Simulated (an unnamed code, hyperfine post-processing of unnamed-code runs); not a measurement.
**Fermi-contact shifts in Mn(OH)2 (Pyrochroite)**

Wanted: contact shifts and dipolar anisotropies of 1H and 17O in paramagnetic Mn(OH)2 (Pyrochroite) at 330 K.

Main program and level: unnamed code; DFT, PBEsol+U, plane-wave PAW, default files (PAW set soft_2), collinear spin, scalar-relativistic.

**1. Starting point**

The structure is trigonal, space group P-3m1 (No. 164). Conventional cell: a = 3.250 Å, b = 3.250 Å, c = 4.480 Å, α = 90.00°, β = 90.00°, γ = 120.00°. Nearest to Mn lie 6 O at 2.17 Å. O has 1 H at 0.98 Å and 3 Mn at 2.17 Å nearest. H has 1 O at 0.98 Å nearest. Farther neighbours and most contacts between anions are not listed.

The cell is an entry of the Crystallography Open Database; it need not be the form that is stable at ambient conditions. The run's cell holds 10 atoms, a multiple of the primitive cell, so that one ion can be reversed against another. The atoms were relaxed beforehand at this level of theory at fixed cell, with all moments parallel.

**2. All moments parallel**

With all Mn moments parallel, the spin density at each nucleus is that of the fully magnetised paramagnet. A Hubbard U holds the open shell closer to the ion than the plain functional does, which changes how much spin reaches the ligands.

input.yaml

```yaml
crystal:
  lattice:
    - [3.25, 0.0, 0.0]
    - [-3.25, 5.62916512, 0.0]
    - [0.0, 0.0, 4.48]
  atoms:
    - { symbol: Mn, position: [0.0, 0.0, 0.0], spin: 5.0 }
    - { symbol: Mn, position: [0.0, 0.5, 0.0], spin: 5.0 }
    - { symbol: O, position: [0.6666679372, 0.1666679372, 0.7560335011] }
    - { symbol: O, position: [0.6666679372, 0.6666679372, 0.7560335011] }
    - { symbol: O, position: [0.3333320628, 0.3333320628, 0.2439664989] }
    - { symbol: O, position: [0.3333320628, 0.8333320628, 0.2439664989] }
    - { symbol: H, position: [0.6666670276, 0.1666670276, 0.5377604124] }
    - { symbol: H, position: [0.6666670276, 0.6666670276, 0.5377604124] }
    - { symbol: H, position: [0.3333329724, 0.3333329724, 0.4622395876] }
    - { symbol: H, position: [0.3333329724, 0.8333329724, 0.4622395876] }
magnetization:
  spin_polarized: true
kpoints:
  mp_grid: { grid: [8, 8, 6] }
scf:
  lower_state_search: "off"
  occupations: { method: fermi_dirac, width: 0.02 }
hamiltonian:
  xc: pbesol
  hubbard: [{ species: Mn, l: d, u_eff: 3.9 }]
output:
  efg:
    contact_densities: true
    quadrupole_moments_barn: { Mn: 0.33, O: -0.02558, H: 0.00285783 }
  forces: false
  write_density: true
  write_potential: true
  elf: true
  volumetric_format: npy
```

Started as:

```sh
$ dft run input.yaml --threads 4 --pin off --max-ram 8192MiB --backend cpu --events-out ev --progress --plain --runs-dir out
```

Numbers of over 12 decimals in the logs are rounded to 6 here.

The log of the run:

```text
[a pick of lines, long numbers rounded; other set-up, energy and force rows are left out]
Functional definition: PBEsol
Crystal: 10 atoms, lattice volume = 81.961 Å³
Basis set: ecut = 420 eV, 1607 PW (Γ)
Symmetry: 8 space group operations
Magnetic group: BNS 164.85 (UNI 1315), of the structure as read, at distance tolerance 4.3e-5 Å
k-points: 130 of 384
Functional: x = pbesol(κ = 0.804, μ = 0.123457), c = pbesol(β = 0.046)
SCF iter   1: F=—  HF=-10053.021366 eV  |F-HF|=—  |Δ(HF+E_count)|=         —  Δρ=1.11e-1 (↑1.08e-1 ↓1.11e-1)  dr2=3.96e1  dr2_m=5.21e-1  M=9.990 μB ∫|m|=9.990 μB  β_m=0.30  ethr=3.10e-3  ⟨swp⟩=5.7  Hψ=42490  notcnv=0  defer=12
preconditioner: auto → Resta (q_TF=auto, 2.576 Å⁻¹)  ε∞=4.4  [insulator: Δε(μ)=0.057 eV  Ē_g=14.464 eV  σ=0.020 eV  W_gap=0.58  n_scr=20 (ndim 8)  ℏωp=26.6 eV  f_vac=0.000  D(μ)=0.46/eV (n_scr^D=0)  ε∞_Penn≈4.4]
SCF iter   2: F=—  HF=-10045.327229 eV  |F-HF|=—  |Δ(HF+E_count)|=    7.69e0  Δρ=4.75e-2 (↑4.75e-2 ↓3.23e-2)  dr2=7.23e0  dr2_m=8.82e-2  M=10.000 μB ∫|m|=10.000 μB  β_m=0.30  ethr=3.10e-3  ⟨swp⟩=3.1  Hψ=25252  notcnv=0  defer=1761
SCF iter   3: F=—  HF=-10043.945973 eV  |F-HF|=—  |Δ(HF+E_count)|=    1.38e0  Δρ=2.75e-2 (↑2.75e-2 ↓2.26e-2)  dr2=3.14e0  dr2_m=1.93e-2  M=10.000 μB ∫|m|=10.000 μB  β_m=0.55  ethr=3.10e-3  ⟨swp⟩=2.7  Hψ=17788  notcnv=0  defer=1745
SCF iter   4: F=—  HF=-10042.979576 eV  |F-HF|=—  |Δ(HF+E_count)|=   9.66e-1  Δρ=7.34e-3 (↑7.34e-3 ↓7.05e-3)  dr2=1.76e-1  dr2_m=1.98e-3  M=10.000 μB ∫|m|=10.000 μB  β_m=0.65  ethr=3.10e-3  ⟨swp⟩=3.3  Hψ=20415  notcnv=0  defer=1636
SCF iter   5: F=—  HF=-10042.986441 eV  |F-HF|=—  |Δ(HF+E_count)|=   6.86e-3  Δρ=3.99e-3 (↑3.99e-3 ↓3.10e-3)  dr2=2.53e-2  dr2_m=1.19e-3  M=10.000 μB ∫|m|=10.000 μB  β_m=0.74  ethr=3.03e-4  ⟨swp⟩=2.9  Hψ=20380  notcnv=0  defer=1447
SCF iter   6: F=—  HF=-10042.990704 eV  |F-HF|=—  |Δ(HF+E_count)|=   4.26e-3  Δρ=1.75e-3 (↑1.75e-3 ↓1.33e-3)  dr2=4.29e-3  dr2_m=1.34e-4  M=10.000 μB ∫|m|=10.000 μB  β_m=0.69  ethr=4.36e-5  ⟨swp⟩=2.6  Hψ=18471  notcnv=0  defer=1441
SCF iter   7: F=—  HF=-10042.990574 eV  |F-HF|=—  |Δ(HF+E_count)|=   1.29e-4  Δρ=4.76e-4 (↑4.76e-4 ↓3.09e-4)  dr2=2.47e-4  dr2_m=5.56e-5  M=10.000 μB ∫|m|=10.000 μB  β_m=0.84  ethr=7.39e-6  ⟨swp⟩=2.0  Hψ=17271  notcnv=0  defer=1439
SCF iter   8: F=—  HF=-10042.990917 eV  |F-HF|=—  |Δ(HF+E_count)|=   3.43e-4  Δρ=1.24e-4 (↑1.24e-4 ↓1.14e-4)  dr2=2.03e-5  dr2_m=4.96e-6  M=10.000 μB ∫|m|=10.000 μB  β_m=0.89  ethr=4.26e-7  ⟨swp⟩=2.3  Hψ=18946  notcnv=0  defer=1439
SCF iter   9: F=—  HF=-10042.990920 eV  |F-HF|=—  |Δ(HF+E_count)|=   2.87e-6  Δρ=1.83e-5 (↑1.83e-5 ↓1.70e-5)  dr2=1.33e-6  dr2_m=8.79e-9  M=10.000 μB ∫|m|=10.000 μB  β_m=0.94  ethr=3.51e-8  ⟨swp⟩=2.0  Hψ=15397  notcnv=0  defer=1439
SCF iter  10: F=—  HF=-10042.990922 eV  |F-HF|=—  |Δ(HF+E_count)|=   2.29e-6  Δρ=5.02e-6 (↑5.02e-6 ↓4.67e-6)  dr2=1.01e-7  dr2_m=5.49e-10  M=10.000 μB ∫|m|=10.000 μB  β_m=0.97  ethr=2.29e-9  ⟨swp⟩=2.0  Hψ=14984  notcnv=0  defer=1439
SCF iter  11: F=-10042.990922 eV  HF=-10042.990922 eV  |F-HF|=2.44e-10  |Δ(HF+E_count)|=   1.22e-7  Δρ=1.18e-6 (↑8.88e-7 ↓1.18e-6)  dr2=2.84e-9  dr2_m=2.39e-10  M=10.000 μB ∫|m|=10.000 μB  ethr=1.72e-10  ⟨swp⟩=8.8  Hψ=43009  notcnv=0
SCF 1 converged in 11 iterations: F = -10042.990922 eV  dr2 = 2.84e-9
SCF converged after 11 iterations
Magnetization: 10.0000 μB (34.0000 up, 24.0000 down)
Absolute magnetization: 10.0000 μB (∫|ρ↑−ρ↓|, with the PAW one-centre terms)
Per-site moments (μB) at R_I (Å): [(4.232163, 0.895742), (4.232163, 0.895742), (0.031940, 0.403369), (0.031940, 0.403369), (0.031940, 0.403369), (0.031940, 0.403369), (0.0037984, 0.403369), (0.0037984, 0.403369), (0.0037984, 0.403369), (0.0037984, 0.403369)]
Free energy (F): -10042.990922 eV
Fermi energy:    8.345571 eV
--- PAW observables at the nuclei: V_zz in 10²¹ V/m², potentials from the cell's mean, atoms counted from 1 ---
  atom   1  Mn V_zz =    +1.542769   η = 0.0004   by run symmetry: allowed   C_q = +12.3103 MHz
            electrostatic potential = -3027.299408 V   contact ρ = 87573.976419 e/Å³   contact ρ_s (e/Å³): all electrons -4.410773, valence +5.546805
  atom   2  Mn V_zz =    +1.542769   η = 0.0004   by run symmetry: allowed   C_q = +12.3103 MHz
            electrostatic potential = -3027.299408 V   contact ρ = 87573.976419 e/Å³   contact ρ_s (e/Å³): all electrons -4.410773, valence +5.546805
  atom   3  O  V_zz =   +10.986450   η = 0.0001   by run symmetry: allowed   C_q = -6.7954 MHz
            electrostatic potential = -621.143723 V   contact ρ = 2141.999105 e/Å³   contact ρ_s (e/Å³): all electrons +1.371148, valence +1.453886
  atom   4  O  V_zz =   +10.986450   η = 0.0001   by run symmetry: allowed   C_q = -6.7954 MHz
            electrostatic potential = -621.143723 V   contact ρ = 2141.999105 e/Å³   contact ρ_s (e/Å³): all electrons +1.371148, valence +1.453886
  atom   5  O  V_zz =   +10.986450   η = 0.0001   by run symmetry: allowed   C_q = -6.7954 MHz
            electrostatic potential = -621.143723 V   contact ρ = 2141.999105 e/Å³   contact ρ_s (e/Å³): all electrons +1.371148, valence +1.453886
  atom   6  O  V_zz =   +10.986450   η = 0.0001   by run symmetry: allowed   C_q = -6.7954 MHz
            electrostatic potential = -621.143723 V   contact ρ = 2141.999105 e/Å³   contact ρ_s (e/Å³): all electrons +1.371148, valence +1.453886
  atom   7  H  V_zz =    +3.954659   η = 0.0000   by run symmetry: allowed   C_q = +0.2733 MHz
            electrostatic potential = -39.152799 V   contact ρ = 2.911418 e/Å³   contact ρ_s (e/Å³): all electrons +0.030749, valence +0.030745
  atom   8  H  V_zz =    +3.954659   η = 0.0000   by run symmetry: allowed   C_q = +0.2733 MHz
            electrostatic potential = -39.152799 V   contact ρ = 2.911418 e/Å³   contact ρ_s (e/Å³): all electrons +0.030749, valence +0.030745
  atom   9  H  V_zz =    +3.954659   η = 0.0000   by run symmetry: allowed   C_q = +0.2733 MHz
            electrostatic potential = -39.152799 V   contact ρ = 2.911418 e/Å³   contact ρ_s (e/Å³): all electrons +0.030749, valence +0.030745
  atom  10  H  V_zz =    +3.954659   η = 0.0000   by run symmetry: allowed   C_q = +0.2733 MHz
            electrostatic potential = -39.152799 V   contact ρ = 2.911418 e/Å³   contact ρ_s (e/Å³): all electrons +0.030749, valence +0.030745
--- Band table (eV; the first three rows and the last of 260) ---
  k-point 0 ↑: bands = ["-72.6624", "-72.6600", "-41.5732", "-41.5681", "-41.5640", "-41.5374", "-41.5288", "-41.5288", "-12.9110", "-12.0479", "-11.7767", "-11.3587", "-1.7752", "0.0183", "0.0385", "1.1112", "1.8833", "1.8833", "2.0317", "2.4202", "3.2140", "3.7707", "3.8152", "4.0458", "4.0458", "4.3215", "4.4493", "4.8469", "5.1403", "5.1403", "6.0095", "7.2400", "7.2400", "7.4877", "9.1289", "12.6534", "13.3845", "15.2019", "15.6067", "17.7927", "18.0681", "19.1489", "19.6355", "21.0995"]
  k-point 1 ↑: bands = ["-72.6624", "-72.6600", "-41.5733", "-41.5682", "-41.5640", "-41.5374", "-41.5288", "-41.5288", "-12.8326", "-12.0618", "-11.7548", "-11.4694", "-1.5781", "-0.3242", "0.0176", "1.4619", "1.7179", "1.9040", "1.9040", "2.3372", "3.2505", "3.8514", "3.9210", "4.0383", "4.0383", "4.3028", "4.4496", "4.8428", "5.0590", "5.0591", "6.0868", "7.3196", "7.3196", "7.3916", "9.5477", "12.8314", "13.3914", "15.0222", "15.7484", "17.2610", "17.6172", "19.0766", "20.2092", "20.8248"]
  k-point 2 ↑: bands = ["-72.6625", "-72.6600", "-41.5734", "-41.5683", "-41.5640", "-41.5373", "-41.5288", "-41.5288", "-12.6241", "-12.0848", "-11.7412", "-11.7158", "-1.0611", "-0.7074", "-0.1069", "0.9980", "1.9317", "1.9467", "1.9467", "2.2028", "3.3680", "3.9269", "4.0246", "4.0246", "4.2053", "4.2662", "4.4499", "4.8239", "4.9048", "4.9048", "6.2006", "7.1847", "7.4664", "7.4665", "10.5521", "12.9816", "13.5516", "14.5650", "16.0786", "16.9745", "17.0990", "18.0954", "19.3717", "20.9235"]
  k-point 129 ↓: bands = ["-67.6598", "-67.6598", "-36.6635", "-36.6635", "-36.6488", "-36.6488", "-36.6308", "-36.6308", "-11.8183", "-11.8183", "-11.5741", "-11.5741", "0.0318", "0.0318", "0.1249", "0.1249", "3.6363", "3.6363", "3.6722", "3.6722", "4.0399", "4.0399", "4.1495", "4.1495", "12.1301", "12.1301", "12.2181", "12.2181", "12.7473", "12.7473", "12.9376", "12.9376", "13.2893", "13.2893", "14.9027", "14.9027", "15.9308", "15.9308", "16.6915", "16.6915", "17.0830", "17.0830", "19.1916", "19.1916"]
Occupation matrices written to <dir>
```

It took 20 s on 4 threads of Arm Neoverse V1, shared host; peak memory 1 GiB.

The cell holds 10.00 μB on 2 Mn, so S = 2.50. The contact field is B = (2μ₀/3) μB ρ_s, 7.769 T for 1 e/Å³, and A_iso = γB/(2πS) sums over all ions. The valence part leaves out the polarisation of the shells that the files keep in the core (H has none; for Li and Na most or all inner electrons count as valence):

```
site  atom  atoms in cell                     links to Mn  field (T)  valence part (T)  A_iso (MHz)
   H     7              4  3 Mn through links of 120° (3)      0.239             0.239         4.07
   O     3              4        bonded to 3 Mn at 2.17 Å       10.7              11.3        -24.6
```

Spin density in the bc plane at fractional x = 0.333, with atoms of O and H within 0.2 Å of it.

Ten even steps from '_' (0.00 e/Å³) to '@' (0.21 e/Å³), each cell a mean:
```
++##**--..______::++##**--..______::
..::::..________....::::..________..
____________________________________
____________________________________
____________________________________
____________________________________
____________________________________
____________________________________
__________--==::____________--==::__
..::..____--==..__..::..____--==..__
--**++::________..--**++::__________
**@@%%--..______::**@@%%--..______::
```
Columns run along b (6.5 Å), rows up along c (4.5 Å). Atoms in or near the plane, at fractional coordinates: O at (0.33, 0.24), O at (0.83, 0.24), H at (0.33, 0.46), H at (0.83, 0.46).

**3. Spin flips**

Above the ordering point the moments are not free: their couplings set the Weiss constant, which scales every shift. Reversing one ion measures these couplings, and shows at once how much of each shift that ion sends.

input.yaml, as its differences from that of step 2:

```diff
@@ -6,4 +6,4 @@
   atoms:
-    - { symbol: Mn, position: [0.0, 0.0, 0.0], spin: 5.0 }
-    - { symbol: Mn, position: [0.0, 0.5, 0.0], spin: 5.0 }
+    - { symbol: Mn, position: [0.0, 0.0, 0.0], spin: -4.2 }
+    - { symbol: Mn, position: [0.0, 0.5, 0.0], spin: 4.2 }
     - { symbol: O, position: [0.6666679372, 0.1666679372, 0.7560335011] }
@@ -31,5 +31 @@
   forces: false
-  write_density: true
-  write_potential: true
-  elf: true
-  volumetric_format: npy
```

The log of the run:

```text
[a pick of lines, long numbers rounded; other set-up, energy and force rows are left out]
[...]
atom   1  Mn V_zz =    +1.562366   η = 0.0062   by run symmetry: allowed   C_q = +12.4667 MHz
[...]
atom   2  Mn V_zz =    +1.562427   η = 0.0061   by run symmetry: allowed   C_q = +12.4672 MHz
[...]
atom   3  O  V_zz =   +10.953840   η = 0.0020   by run symmetry: allowed   C_q = -6.7752 MHz
[...]
atom   4  O  V_zz =   +10.953951   η = 0.0020   by run symmetry: allowed   C_q = -6.7753 MHz
[...]
atom   5  O  V_zz =   +10.953951   η = 0.0020   by run symmetry: allowed   C_q = -6.7753 MHz
[...]
atom   6  O  V_zz =   +10.953840   η = 0.0020   by run symmetry: allowed   C_q = -6.7752 MHz
[...]
atom   7  H  V_zz =    +3.954281   η = 0.0001   by run symmetry: allowed   C_q = +0.2732 MHz
[...]
atom   8  H  V_zz =    +3.954246   η = 0.0001   by run symmetry: allowed   C_q = +0.2732 MHz
[...]
atom   9  H  V_zz =    +3.954246   η = 0.0001   by run symmetry: allowed   C_q = +0.2732 MHz
[...]
atom  10  H  V_zz =    +3.954281   η = 0.0001   by run symmetry: allowed   C_q = +0.2732 MHz
[...]
Occupation matrices written to <dir>
```

Wall time 20 s (4 threads); peak memory 1 GiB; 71 s of CPU time.

The parallel state has -10042.9909 eV at zero smearing. Each flip reverses one ion with all its periodic images. It gives an energy and, by half the change of the contact field, the share of that set of ions in each shift at 330 K (ppm; atoms of one site can get unlike shares):

```
atom reversed  energy (eV)  change (meV)          H              O
          Mn1  -10043.0125         -21.6  376 / 759  17900 / 32700
```

In mean-field theory Θ = ΔE (S + 1) / (6 S k_B): Θ = -59 K. Couplings between an ion and its own images are missing, and in this cell images lie no farther than 1.2 times the shortest distance between magnetic ions, so couplings that may matter are lost and this Θ is not relied on. Θ = 0 is used for the shifts.

**4. Cost against result**

Spin transfer to the ligands hangs on how far the functional delocalises the open shell, so other levels show how much the fields depend on it.

Contact fields (T) with all moments parallel; times on 4 threads of Arm Neoverse V1, shared host.

```
              level  moment (μB)  time      H     O
PBEsol +U Mn 3.9 eV        10.00  20 s  0.239  10.7
   LDA +U Mn 3.9 eV        10.00  19 s  0.224  10.3
             PBEsol        10.00  16 s  0.302  13.6
```

**5. Scaling to the paramagnet**

The shift is δ = B · g μB (S + 1) / (3 k_B (T − Θ)) with g = 2; at 330 K and Θ = 0 K one tesla gives 4749 ppm. The anisotropy is a sum over point dipoles on the Mn ions, scaled alike; on atoms bound to Mn, spin in their own p shell adds an anisotropy that this leaves out.

```
site  nucleus  δ_iso (ppm)  with the calculated Θ  reduced anisotropy (ppm)  asymmetry
   H       1H         1130                    964                      3160       0.00
   O      17O        50600                  43000                     -1220       0.00
```

The reduced anisotropy is δ_zz − δ_iso, with zz the principal value farthest from δ_iso. The Weiss constant adds its own doubt: exchange couplings from semilocal functionals with a U can miss even their sign, and a Θ lower by 100 K would lower every shift by 23 %.

1H MAS at 2.35 T (100.1 MHz), 30 kHz, 330 K; contact and dipolar shift alone, no orbital or quadrupolar part; lines under 1.5 % of the strongest are left out. Lines of the NMR spectrum (strongest = 100):

```
position (ppm)     label  intensity
        -964.1      H -7        4.9
        -664.3      H -6         19
        -364.5      H -5         65
         -64.7      H -4        100
         235.2      H -3         69
         535.0      H -2         48
         834.8      H -1         16
        1134.7  H centre         31
        1434.5      H +1         41
        1734.3      H +2         23
        2034.2      H +3         22
        2334.0      H +4         34
        2633.8      H +5         13
        2933.6      H +6         25
        3233.5      H +7         26
        3533.3      H +8         25
        3833.1      H +9         17
        4133.0     H +10        9.4
        4432.8     H +11        4.2
        4732.6     H +12        1.6
```

**6. A run that failed**

One trial run was spoilt on purpose (a value of the wrong type).

input.yaml, as its differences from that of step 3:

```diff
@@ -6,4 +6,4 @@
   atoms:
-    - { symbol: Mn, position: [0.0, 0.0, 0.0], spin: -4.2 }
-    - { symbol: Mn, position: [0.0, 0.5, 0.0], spin: 4.2 }
+    - { symbol: Mn, position: [0.0, 0.0, 0.0], spin: 5.0 }
+    - { symbol: Mn, position: [0.0, 0.5, 0.0], spin: 5.0 }
     - { symbol: O, position: [0.6666679372, 0.1666679372, 0.7560335011] }
@@ -23,2 +23,3 @@
   occupations: { method: fermi_dirac, width: 0.02 }
+  max_iter: 50
 hamiltonian:
@@ -30,2 +31,3 @@
     quadrupole_moments_barn: { Mn: 0.33, O: -0.02558, H: 0.00285783 }
-  forces: false
+  forces: true
+accuracy: [1, 2]
```

The log of the run:

```text
Error: YAML parse error: error: line 33 column 11: expected string scalar
  --> <input>:33:11
   |
31 |     quadrupole_moments_barn: { Mn: 0.33, O: -0.02558, H: 0.00285783 }
32 |   forces: true
33 | accuracy: [1, 2]
   |           ^ expected string scalar
34 | checkpoint: { write: ck, compress: false, write_wavefunctions: false, write…
   |
```

Run time: 0.02 s. Hardware: 4 threads; peak memory 0.023 GiB.

The program refused it. It gives no fields.

**7. Results**

| Quantity | Value |
| --- | --- |
| spin of Mn | 2.50 |
| Weiss constant, mean field (rough, not used) | -59 K |
| 1H contact shift at 330 K, Θ = 0 K | 1130 ppm |
| 17O contact shift at 330 K, Θ = 0 K | 50600 ppm |

At 330 K the Mn moments shift 1H on H by 1130 ppm and 17O on O by 50600 ppm, scaled with a pure Curie law. No measured Weiss constant is at hand, and the one from single flips is too rough to scale with, so the shifts are given for a pure Curie law; each 30 K of Θ would move them by about 9 %. The flip reverses only 4 of the 6 nearest couplings; if all are alike and farther ones are small, Θ would be near -88 K, and at 330 K every shift would be 0.79 times the value at Θ = 0. The calculated Θ of -59 K would multiply them by 0.85. Over the levels shown that keep the moment, the field at H runs from 0.224 T (LDA +U Mn 3.9 eV) to 0.302 T (PBEsol). 1 further run of this session (trial settings, or flips that did not finish) is not shown. All this holds only well above the ordering temperature and the strongest exchange, neither of which is computed. The orbital (chemical) shift and the pseudocontact shift from g anisotropy are not included. For anions bound to the magnetic ion the point-dipole anisotropy lacks the spin in their own p orbitals, and their lines are broad and relax fast. The dipole sum is for a spherical crystallite; bulk susceptibility, which broadens real lines, and quadrupolar couplings are left out.

[Logs are printed without paths, hosts, clocks, repeated set-up lines and the standing remarks that a program may print on its own settings, such as how far it seeks lower states.]

[Hosts, paths, dates, database ids (printed as entryN), source tags and the programs' standing remarks are cut or masked in the printed files.]
